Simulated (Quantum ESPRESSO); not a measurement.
# Carriers in Na2S, part 2 of 4

Aim: where do the bands of Na2S have their extrema, how heavy are electrons and holes, and what Seebeck coefficient follows?

Quantum ESPRESSO 7.5; DFT PBEsol, scalar-relativistic, plane waves, PseudoDojo norm-conserving pseudopotentials.

So far, gap on the ground-state mesh (eV): step 2 (a first look on a coarse mesh) 2.36.

The database entry behind the starting cell differs from later determinations by our own check (about 0.15 % long), so it need not match the best structure at ambient conditions.

## (3) Ground state

The self-consistent density of the unstrained cell, on which its band runs build.

scf.in reads:

```
&control
   calculation = 'scf'
   prefix = 'x'
   outdir = './tmp'
   pseudo_dir = './pseudo'
   tprnfor = .true.
   tstress = .true.
/
&system
   ibrav = 0
   nat = 3
   ntyp = 2
   ecutwfc = 88.0
   occupations = 'fixed'
   nbnd = 14
/
&electrons
   conv_thr = 1.0d-12
   mixing_beta = 0.7
   electron_maxstep = 100
/
ATOMIC_SPECIES
 Na     22.9898  Na.upf
 S      32.0600  S.upf
CELL_PARAMETERS angstrom
     0.000000000    3.273500000    3.273500000
     3.273500000    0.000000000    3.273500000
     3.273500000    3.273500000    0.000000000
ATOMIC_POSITIONS crystal
 Na     0.250000000   0.250000000   0.250000000
 Na     0.750000000   0.750000000   0.750000000
 S      0.000000000   0.000000000   0.000000000
K_POINTS automatic
 8 8 8 0 0 0
```

Started as:

```bash
$ OMP_NUM_THREADS=1 mpirun -n 4 pw.x -nk 4 -in scf.in > scf.out
```

Log:

```text
[banner, memory and clock lines left out]
Program PWSCF v.7.5

     Message from routine setup:
     using ibrav=0 with symmetry is DISCOURAGED, use correct ibrav instead

     G-vector sticks info

     bravais-lattice index     =            0
     lattice parameter (alat)  =       8.7484  a.u.
     unit-cell volume          =     473.4386 (a.u.)^3
     number of atoms/cell      =            3
     number of atomic types    =            2
     number of electrons       =        24.00
     number of Kohn-Sham states=           14
     kinetic-energy cutoff     =      88.0000  Ry
     charge density cutoff     =     352.0000  Ry
     scf convergence threshold =      1.0E-12
     mixing beta               =       0.7000
     number of iterations used =            8  plain     mixing
     Exchange-correlation= PBESOL
                           (   1   4  10   8   0   0   0)

     celldm(1)=   8.748351  celldm(2)=   0.000000  celldm(3)=   0.000000
     celldm(4)=   0.000000  celldm(5)=   0.000000  celldm(6)=   0.000000

     crystal axes: (cart. coord. in units of alat)
               a(1) = (   0.000000   0.707107   0.707107 )
               a(2) = (   0.707107   0.000000   0.707107 )
               a(3) = (   0.707107   0.707107   0.000000 )

     reciprocal axes: (cart. coord. in units 2 pi/alat)
               b(1) = ( -0.707107  0.707107  0.707107 )
               b(2) = (  0.707107 -0.707107  0.707107 )
               b(3) = (  0.707107  0.707107 -0.707107 )

     PseudoPot. # 1 for Na read from file:
     ./pseudo/Na.upf
     Pseudo is Norm-conserving, Zval =  9.0
     Using radial grid of 2016 points,  4 beta functions with:
                l(1) =   0
                l(2) =   0
                l(3) =   1
                l(4) =   1

     PseudoPot. # 2 for S  read from file:
     ./pseudo/S.upf
     Pseudo is Norm-conserving + core correction, Zval =  6.0
     Using radial grid of 1146 points,  6 beta functions with:
                l(1) =   0
                l(2) =   0
                l(3) =   1
                l(4) =   1
                l(5) =   2
                l(6) =   2

     atomic species   valence    mass     pseudopotential
     Na                9.00    22.98980     Na( 1.00)
     S                 6.00    32.06000     S ( 1.00)

     48 Sym. Ops., with inversion, found

   Cartesian axes

     site n.     atom                  positions (alat units)
         1        Na     tau(   1) = (   0.3535534   0.3535534   0.3535534  )
         2        Na     tau(   2) = (   1.0606602   1.0606602   1.0606602  )
         3        S      tau(   3) = (   0.0000000   0.0000000   0.0000000  )

     number of k points=    29
                       cart. coord. in units 2pi/alat
        k(    1) = (   0.0000000   0.0000000   0.0000000), wk =   0.0039062
        k(    2) = (   0.0883883   0.0883883  -0.0883883), wk =   0.0312500
        k(    3) = (   0.1767767   0.1767767  -0.1767767), wk =   0.0312500
        k(    4) = (   0.2651650   0.2651650  -0.2651650), wk =   0.0312500
        k(    5) = (  -0.3535534  -0.3535534   0.3535534), wk =   0.0156250
        k(    6) = (   0.1767767   0.0000000   0.0000000), wk =   0.0234375
        k(    7) = (   0.2651650   0.0883883  -0.0883883), wk =   0.0937500
        k(    8) = (   0.3535534   0.1767767  -0.1767767), wk =   0.0937500
        k(    9) = (  -0.2651650  -0.4419417   0.4419417), wk =   0.0937500
        k(   10) = (  -0.1767767  -0.3535534   0.3535534), wk =   0.0937500
        k(   11) = (  -0.0883883  -0.2651650   0.2651650), wk =   0.0937500
        k(   12) = (   0.0000000  -0.1767767   0.1767767), wk =   0.0468750
        k(   13) = (   0.3535534   0.0000000   0.0000000), wk =   0.0234375
        k(   14) = (   0.4419417   0.0883883  -0.0883883), wk =   0.0937500
        k(   15) = (  -0.1767767  -0.5303301   0.5303301), wk =   0.0937500
        k(   16) = (  -0.0883883  -0.4419417   0.4419417), wk =   0.0937500
[...]
k(   22) = (   0.3535534   0.1767767   0.0000000), wk =   0.0937500
        k(   23) = (  -0.2651650  -0.4419417   0.6187184), wk =   0.1875000
        k(   24) = (  -0.1767767  -0.3535534   0.5303301), wk =   0.0937500
        k(   25) = (  -0.1767767  -0.5303301   0.7071068), wk =   0.0937500
        k(   26) = (  -0.0883883  -0.4419417   0.6187184), wk =   0.1875000
        k(   27) = (   0.0000000  -0.3535534   0.5303301), wk =   0.0937500
        k(   28) = (  -0.7071068   0.1767767  -0.0000000), wk =   0.0468750
        k(   29) = (  -0.7071068   0.3535534   0.0000000), wk =   0.0234375

     Dense  grid:    52873 G-vectors     FFT dimensions: (  54,  54,  54)

     Initial potential from superposition of free atoms

     starting charge      23.9872, renormalised to      24.0000
     Starting wfcs are   14 randomized atomic wfcs

     per-process dynamical memory:    48.0 Mb

     Self-consistent Calculation

     iteration #  1     ecut=    88.00 Ry     beta= 0.70
     Davidson diagonalization with overlap
     ethr =  1.00E-02,  avg # of iterations =  4.3

     Threshold (ethr) on eigenvalues was too large:
     Diagonalizing with lowered threshold

     Davidson diagonalization with overlap
     ethr =  8.25E-04,  avg # of iterations =  1.2

     total energy              =    -204.72767151 Ry
     estimated scf accuracy    <       0.18989629 Ry

     iteration #  2     ecut=    88.00 Ry     beta= 0.70
     Davidson diagonalization with overlap
     ethr =  7.91E-04,  avg # of iterations =  2.6

     total energy              =    -204.77940952 Ry
     estimated scf accuracy    <       0.09641167 Ry

     iteration #  3     ecut=    88.00 Ry     beta= 0.70
     Davidson diagonalization with overlap
     ethr =  4.02E-04,  avg # of iterations =  2.0

     total energy              =    -204.79787162 Ry
     estimated scf accuracy    <       0.00090014 Ry

     iteration #  4     ecut=    88.00 Ry     beta= 0.70
     Davidson diagonalization with overlap
     ethr =  3.75E-06,  avg # of iterations =  4.3

     total energy              =    -204.79794477 Ry
     estimated scf accuracy    <       0.00008361 Ry

     iteration #  5     ecut=    88.00 Ry     beta= 0.70
     Davidson diagonalization with overlap
     ethr =  3.48E-07,  avg # of iterations =  2.0

     total energy              =    -204.79794905 Ry
     estimated scf accuracy    <       0.00000799 Ry

     iteration #  6     ecut=    88.00 Ry     beta= 0.70
     Davidson diagonalization with overlap
     ethr =  3.33E-08,  avg # of iterations =  2.6

     total energy              =    -204.79795217 Ry
     estimated scf accuracy    <       0.00000327 Ry

     iteration #  7     ecut=    88.00 Ry     beta= 0.70
     Davidson diagonalization with overlap
     ethr =  1.36E-08,  avg # of iterations =  2.0

     total energy              =    -204.79795243 Ry
     estimated scf accuracy    <       0.00000024 Ry

     iteration #  8     ecut=    88.00 Ry     beta= 0.70
     Davidson diagonalization with overlap
     ethr =  9.79E-10,  avg # of iterations =  2.0

     total energy              =    -204.79795245 Ry
     estimated scf accuracy    <       0.00000002 Ry

     iteration #  9     ecut=    88.00 Ry     beta= 0.70
     Davidson diagonalization with overlap
     ethr =  8.56E-11,  avg # of iterations =  2.1

     total energy              =    -204.79795246 Ry
     estimated scf accuracy    <          1.3E-09 Ry

     iteration # 10     ecut=    88.00 Ry     beta= 0.70
     Davidson diagonalization with overlap
     ethr =  5.32E-12,  avg # of iterations =  2.0

     total energy              =    -204.79795246 Ry
     estimated scf accuracy    <          1.0E-10 Ry

     iteration # 11     ecut=    88.00 Ry     beta= 0.70
     Davidson diagonalization with overlap
     ethr =  4.33E-13,  avg # of iterations =  2.1

     total energy              =    -204.79795246 Ry
     estimated scf accuracy    <          5.3E-12 Ry

     iteration # 12     ecut=    88.00 Ry     beta= 0.70
     Davidson diagonalization with overlap
     ethr =  1.00E-13,  avg # of iterations =  1.0

     End of self-consistent calculation

          k = 0.0000 0.0000 0.0000 (  6615 PWs)   bands (ev):

   -48.1226 -48.1106 -20.2493 -20.2493 -20.2493 -20.1952 -20.1952 -20.1952
    -8.2403   1.8823   1.8823   1.8823   4.2403   9.5144

          k = 0.0884 0.0884-0.0884 (  6600 PWs)   bands (ev):

   -48.1221 -48.1111 -20.2480 -20.2474 -20.2474 -20.1983 -20.1974 -20.1974
    -8.2059   1.4980   1.8614   1.8614   4.7269   9.2950

          k = 0.1768 0.1768-0.1768 (  6603 PWs)   bands (ev):

   -48.1208 -48.1123 -20.2441 -20.2418 -20.2418 -20.2067 -20.2035 -20.2035
    -8.1207   0.8581   1.8126   1.8126   5.6091   8.8279

          k = 0.2652 0.2652-0.2652 (  6586 PWs)   bands (ev):

   -48.1188 -48.1142 -20.2377 -20.2334 -20.2334 -20.2174 -20.2126 -20.2126
    -8.0326   0.3830   1.7660   1.7660   6.3124   8.3830

          k =-0.3536-0.3536 0.3536 (  6586 PWs)   bands (ev):

   -48.1165 -48.1165 -20.2311 -20.2258 -20.2239 -20.2239 -20.2223 -20.2223
    -7.9951   0.2116   1.7473   1.7473   6.5778   8.1844

          k = 0.1768 0.0000 0.0000 (  6591 PWs)   bands (ev):

   -48.1220 -48.1112 -20.2509 -20.2509 -20.2394 -20.2071 -20.1941 -20.1941
    -8.1945   1.4781   1.8064   1.8064   4.8742   9.1778

          k = 0.2652 0.0884-0.0884 (  6584 PWs)   bands (ev):

   -48.1210 -48.1121 -20.2509 -20.2504 -20.2291 -20.2195 -20.1959 -20.1954
    -8.1263   1.0074   1.7352   1.7488   5.5796   8.8430

          k = 0.3536 0.1768-0.1768 (  6595 PWs)   bands (ev):

   -48.1193 -48.1137 -20.2476 -20.2456 -20.2323 -20.2180 -20.2024 -20.2008
    -8.0391   0.5450   1.6540   1.6895   6.3295   8.2239

          k =-0.2652-0.4419 0.4419 (  6593 PWs)   bands (ev):

   -48.1173 -48.1157 -20.2447 -20.2394 -20.2372 -20.2121 -20.2094 -20.2072
    -7.9844   0.3080   1.5580   1.6934   6.8552   7.7135

          k =-0.1768-0.3536 0.3536 (  6593 PWs)   bands (ev):

   -48.1179 -48.1151 -20.2511 -20.2305 -20.2264 -20.2226 -20.2198 -20.1988
    -7.9968   0.3620   1.5202   1.7443   6.7992   7.8167

          k =-0.0884-0.2652 0.2652 (  6594 PWs)   bands (ev):

   -48.1199 -48.1132 -20.2540 -20.2330 -20.2307 -20.2186 -20.2149 -20.1936
    -8.0682   0.6833   1.5724   1.8153   6.1568   8.4940

          k = 0.0000-0.1768 0.1768 (  6579 PWs)   bands (ev):

   -48.1214 -48.1118 -20.2527 -20.2416 -20.2403 -20.2069 -20.2047 -20.1931
    -8.1545   1.1469   1.7127   1.8650   5.3196   9.0865

          k = 0.3536 0.0000 0.0000 (  6606 PWs)   bands (ev):

   -48.1205 -48.1126 -20.2549 -20.2549 -20.2356 -20.2154 -20.1915 -20.1915
    -8.0820   0.8893   1.6344   1.6344   5.8300   8.5275

          k = 0.4419 0.0884-0.0884 (  6598 PWs)   bands (ev):

   -48.1194 -48.1136 -20.2554 -20.2546 -20.2498 -20.2030 -20.1930 -20.1925
    -8.0122   0.6304   1.4930   1.5687   6.1377   8.3222

          k =-0.1768-0.5303 0.5303 (  6624 PWs)   bands (ev):

   -48.1179 -48.1151 -20.2604 -20.2509 -20.2493 -20.1995 -20.1980 -20.1934
    -7.9578   0.4997   1.2503   1.5712   6.5007   8.0789

          k =-0.0884-0.4419 0.4419 (  6604 PWs)   bands (ev):

   -48.1168 -48.1162 -20.2641 -20.2432 -20.2399 -20.2095 -20.2071 -20.1882
    -7.9521   0.5390   1.0748   1.6405   6.9819   7.7134

          k = 0.0000-0.3536 0.3536 (  6585 PWs)   bands (ev):

[...]
k = 0.5303-0.0000 0.0000 (  6606 PWs)   bands (ev):

[...]
k =-0.0884-0.6187 0.6187 (  6601 PWs)   bands (ev):

[...]
k = 0.0000-0.5303 0.5303 (  6605 PWs)   bands (ev):

[...]
k =-0.7071 0.0000 0.0000 (  6638 PWs)   bands (ev):

[...]
k = 0.3536 0.1768 0.0000 (  6585 PWs)   bands (ev):

   -48.1199 -48.1131 -20.2569 -20.2447 -20.2339 -20.2167 -20.2027 -20.1905
[...]
k =-0.2652-0.4419 0.6187 (  6598 PWs)   bands (ev):

   -48.1183 -48.1147 -20.2589 -20.2464 -20.2356 -20.2130 -20.2052 -20.1908
[...]
k =-0.1768-0.3536 0.5303 (  6602 PWs)   bands (ev):

   -48.1165 -48.1165 -20.2574 -20.2530 -20.2247 -20.2245 -20.1966 -20.1956
[...]
k =-0.1768-0.5303 0.7071 (  6606 PWs)   bands (ev):

   -48.1185 -48.1145 -20.2632 -20.2597 -20.2484 -20.1998 -20.1924 -20.1880
    -7.9589   0.5516   1.3089   1.4776   6.2153   8.3291

          k =-0.0884-0.4419 0.6187 (  6622 PWs)   bands (ev):

   -48.1173 -48.1157 -20.2683 -20.2610 -20.2383 -20.2105 -20.1889 -20.1863
    -7.9292   0.6312   1.0277   1.4377   6.4915   8.3468

          k = 0.0000-0.3536 0.5303 (  6610 PWs)   bands (ev):

   -48.1171 -48.1159 -20.2667 -20.2564 -20.2259 -20.2231 -20.1950 -20.1856
    -7.9408   0.6760   0.9507   1.5251   6.8329   8.0447

          k =-0.7071 0.1768-0.0000 (  6606 PWs)   bands (ev):

   -48.1179 -48.1151 -20.2737 -20.2624 -20.2499 -20.1986 -20.1870 -20.1823
    -7.9179   0.5206   1.2334   1.3467   5.9852   8.1810

          k =-0.7071 0.3536 0.0000 (  6620 PWs)   bands (ev):

   -48.1165 -48.1165 -20.2706 -20.2654 -20.2243 -20.2243 -20.1850 -20.1843
    -7.9173   0.8504   0.8504   1.2841   6.5543   9.0328

     highest occupied, lowest unoccupied level (ev):     1.8823    4.2403

!    total energy              =    -204.79795246 Ry
     estimated scf accuracy    <          9.4E-14 Ry

     The total energy is the sum of the following terms:
     one-electron contribution =    -148.31087938 Ry
     hartree contribution      =      78.58020036 Ry
     xc contribution           =     -33.42212044 Ry
     ewald contribution        =    -101.64515301 Ry

     convergence has been achieved in  12 iterations

     Forces acting on atoms (cartesian axes, Ry/au):

     atom    1 type  1   force =     0.00000000    0.00000000   -0.00000000
     atom    2 type  1   force =    -0.00000000   -0.00000000    0.00000000
     atom    3 type  2   force =     0.00000000   -0.00000000   -0.00000000

     Total force =     0.000000     Total SCF correction =     0.000000

     Computing stress (Cartesian axis) and pressure

          total   stress  (Ry/bohr**3)                   (kbar)     P=       -5.66
  -0.00003845   0.00000000   0.00000000           -5.66        0.00        0.00
   0.00000000  -0.00003845   0.00000000            0.00       -5.66        0.00
   0.00000000   0.00000000  -0.00003845            0.00        0.00       -5.66

     XML data file, charge density, pseudopotentials, collected wavefunctions
```

Elapsed: 20 s, on 4 MPI ranks of Intel Xeon Platinum 8559C (Emerald Rapids), shared host; peak memory 0.11 GiB; 78 s of CPU time.

Numbers from this step:

```yaml
free_energy: -2786.4181 eV
pressure: -0.5660 GPa
gap_on_the_ground_state_mesh: 2.358 eV
```

At this level the gap is 2.36 eV on the k-mesh of the self-consistent run, which can miss the band edges.

(Continued in part 3 of 4.)

[Launcher and loader lines and one remark on files are left out of these logs.]

[Logs are printed without paths, hosts, clocks, repeated set-up lines and the standing remarks that a program may print on its own settings, such as how far it seeks lower states.]

[Hosts, paths, dates, database ids (printed as entryN), source tags and the programs' standing remarks are cut or masked in the printed files.]
